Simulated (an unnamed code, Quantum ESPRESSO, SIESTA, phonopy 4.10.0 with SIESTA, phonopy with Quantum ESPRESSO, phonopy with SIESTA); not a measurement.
# SiC (Moissanite): converging finite-displacement phonons, part 3 of 3

Which setting is enough for the force constants of SiC (Moissanite)?

Quantum ESPRESSO 7.5; DFT PBE, scalar-relativistic, plane waves, JTH PAW pseudopotentials (first level; the others are named where they enter).

So far, highest optical zone-centre mode (no LO-TO term) (cm⁻¹): step 5 (from forces to phonons, Quantum ESPRESSO PBE (own cell)) 816; step 7 (force constants by phonopy, energy shift 0.001 Ry) 834; step 10 (force constants by phonopy, energy shift 0.005 Ry) 838; step 13 (from forces to phonons, energy shift 0.01 Ry) 834; step 16 (from forces to phonons, energy shift 0.02 Ry) 826.

## Step 19: From forces to phonons, energy shift 0.05 Ry

Level of this step: DFT PBE, numerical atomic orbitals (DZP), PseudoDojo norm-conserving pseudopotentials converted to PSML (phonopy 4.10.0 with SIESTA).

File phonons.py:

```python
import numpy as np
import phonopy

ph = phonopy.load('phonopy_disp.yaml', produce_fc=False, is_nac=False)
f = np.load('forces.npy')
ph.forces = f - f.mean(axis=1, keepdims=True)
ph.produce_force_constants()
ph.symmetrize_force_constants()
ph.run_qpoints([[0, 0, 0]])
print('THz', np.round(ph.qpoints.frequencies[0], 3))
ph.set_irreps([0, 0, 0], degeneracy_tolerance=0.05)
ph.show_irreps()
```

Launch:

```console
$ python phonons.py
```

Output:

```text
THz [-0.    -0.     0.     7.821  7.821 18.084 22.748 22.748 22.945 23.85
 23.85  24.651]

-------------------------------
  Irreducible representations
-------------------------------
q-point: [0. 0. 0.]
Point group: 6mm
Point group at q-point: 6mm

Original rotation matrices:

     1         2         3         4         5         6
 --------  --------  --------  --------  --------  --------
  1  0  0   1 -1  0   0 -1  0  -1  0  0  -1  1  0   0  1  0
  0  1  0   1  0  0   1 -1  0   0 -1  0  -1  0  0  -1  1  0
  0  0  1   0  0  1   0  0  1   0  0  1   0  0  1   0  0  1

     7         8         9        10        11        12
 --------  --------  --------  --------  --------  --------
[...]
Transformation matrix:

 1.000 -0.000  0.000
 0.000  1.000  0.000
 0.000  0.000  1.000

Rotation matrices after transformation matrix:

     E        C6        C3        C2        C3        C6
 --------  --------  --------  --------  --------  --------
[...]
sgd       sgv       sgd       sgv       sgd       sgv
 --------  --------  --------  --------  --------  --------
[...]
1  0  0   1 -1  0   0 -1  0  -1  0  0  -1  1  0   0  1  0
  0  0  1   0  0  1   0  0  1   0  0  1   0  0  1   0  0  1

Character table:

  1 (  -0.000): Not found. Try adjusting tolerance value in IRREPS.
    ( 3,   0.0) ( 2,   0.0) ( 0,   0.0) ( 1, 180.0) ( 0,   0.0) ( 2,   0.0)
    ( 1,   0.0) ( 1,   0.0) ( 1,   0.0) ( 1,   0.0) ( 1,   0.0) ( 1,   0.0)

  4 (   7.821): E2
    ( 2,   0.0) ( 1, 180.0) ( 1, 180.0) ( 2,   0.0) ( 1, 180.0) ( 1, 180.0)
[...]
6 (  18.084): B1
[...]
7 (  22.748): E2
[...]
9 (  22.945): A1
[...]
10 (  23.850): E1
[...]
12 (  24.651): B1
    ( 1,   0.0) ( 1, 180.0) ( 1,   0.0) ( 1, 180.0) ( 1,   0.0) ( 1, 180.0)
    ( 1, 180.0) ( 1,   0.0) ( 1, 180.0) ( 1,   0.0) ( 1, 180.0) ( 1,   0.0)
```

The highest optical mode goes from 816 cm⁻¹ in the first run to 822 cm⁻¹ in the same cell.

## Step 20: Side by side: Quantum ESPRESSO PBE JTH PAW 50 (own cell) and SIESTA PBE DZP, shift 0.05 Ry

Modes are paired by rank here, not by symmetry.

Worked out from the results:

```
root-mean-square difference : 15.3 cm⁻¹
largest difference          : 19.41 cm⁻¹
```

Mode numbers are those of the first run; the acoustic modes at Γ are left out. Frequencies side by side, by row:

```
q (reciprocal lattice)  mode  Quantum ESPRESSO PBE JTH PAW 50 (own cell) (cm⁻¹)  SIESTA PBE DZP, shift 0.05 Ry (cm⁻¹)
                 0 0 0     4                                              254.4                                 260.9
                 0 0 0     5                                              254.4                                 260.9
                 0 0 0     6                                              585.1                                 603.2
                 0 0 0     7                                              739.4                                 758.8
                 0 0 0     8                                              739.4                                 758.8
                 0 0 0     9                                                751                                 765.4
                 0 0 0    10                                              776.8                                 795.5
                 0 0 0    11                                              776.8                                 795.5
                 0 0 0    12                                              816.4                                 822.3
```

The largest difference on the solved modes is 19.4 cm⁻¹, 2.4 % of the first level's highest frequency, between 739 and 759 cm⁻¹ as paired by rank.

## Step 21: All levels side by side

Results are set side by side.

Optical modes at the zone centre, no LO-TO term. Levels:

```
                                     level  volume (Å³/atom)  highest (cm⁻¹)  median (cm⁻¹)  lowest optical (cm⁻¹)  imaginary modes
Quantum ESPRESSO PBE JTH PAW 50 (own cell)             10.48           816.4          739.4                  254.4                0
            SIESTA PBE DZP, shift 0.001 Ry             10.48           834.4            778                  256.2                0
            SIESTA PBE DZP, shift 0.005 Ry             10.48             838          774.2                  260.2                0
             SIESTA PBE DZP, shift 0.01 Ry             10.48           834.1          770.8                  258.4                0
             SIESTA PBE DZP, shift 0.02 Ry             10.48           826.4          763.3                  253.1                0
             SIESTA PBE DZP, shift 0.05 Ry             10.48           822.3          758.8                  260.9                0
```

The highest mode spans 816.4 to 838.0 cm⁻¹ over the rows.

## Step 22: Outcome

```json
{"space group after relaxation": "P6_3mc", "highest and lowest optical mode, Quantum ESPRESSO PBE JTH PAW 50 (own cell)": "816 and 254 cm⁻¹", "highest and lowest optical mode, SIESTA PBE DZP, shift 0.001 Ry": "834 and 256 cm⁻¹", "highest and lowest optical mode, SIESTA PBE DZP, shift 0.005 Ry": "838 and 260 cm⁻¹", "highest and lowest optical mode, SIESTA PBE DZP, shift 0.01 Ry": "834 and 258 cm⁻¹", "highest and lowest optical mode, SIESTA PBE DZP, shift 0.02 Ry": "826 and 253 cm⁻¹", "highest and lowest optical mode, SIESTA PBE DZP, shift 0.05 Ry": "822 and 261 cm⁻¹", "highest optical zone-centre mode (no LO-TO term) (first level)": "816.4 cm⁻¹"}
```

Beside shift 0.001 Ry, shift 0.005 Ry and shift 0.01 Ry hold all modes within the tolerance of 8 cm⁻¹, while shift 0.05 Ry moves one by 20.6 cm⁻¹. Against the plane-wave reference shift 0.001 Ry misses by 3.5 % of its highest frequency (root mean square), an offset that the series doesn't resolve (program, basis, potentials); shift 0.05 Ry comes nearer, at 1.9 %. With Quantum ESPRESSO PBE the optical modes of SiC (Moissanite) at the zone centre run from 254 to 816 cm⁻¹, so it is stable at Γ. Without the LO-TO term the highest polar mode is the transverse one. No row of the table has an imaginary mode at the zone centre; other wavevectors were not solved. All members share one cell. These are harmonic frequencies at zero temperature: anharmonic shifts and linewidths and thermal expansion are left out.

Wall times in the study that this comes from, which may hold more runs than are used here (PBE, SiC, 4 atoms), all on 4 threads of Arm Neoverse V1, shared host:

| program | run | k-mesh | cutoff | basis | supercell | runs | wall time |
| --- | --- | --- | --- | --- | --- | --- | --- |
| unnamed code | SCF | 6×6×4 | 420 eV | – | – | 1 | 1.3 s |

[Host names and launcher messages were left out of these logs when they were recorded.]

[Logs are printed without paths, hosts, clocks, repeated set-up lines and the standing remarks that a program may print on its own settings, such as how far it seeks lower states.]

[Hosts, paths, dates, database ids (printed as entryN), source tags and the programs' standing remarks are cut or masked in the printed files.]
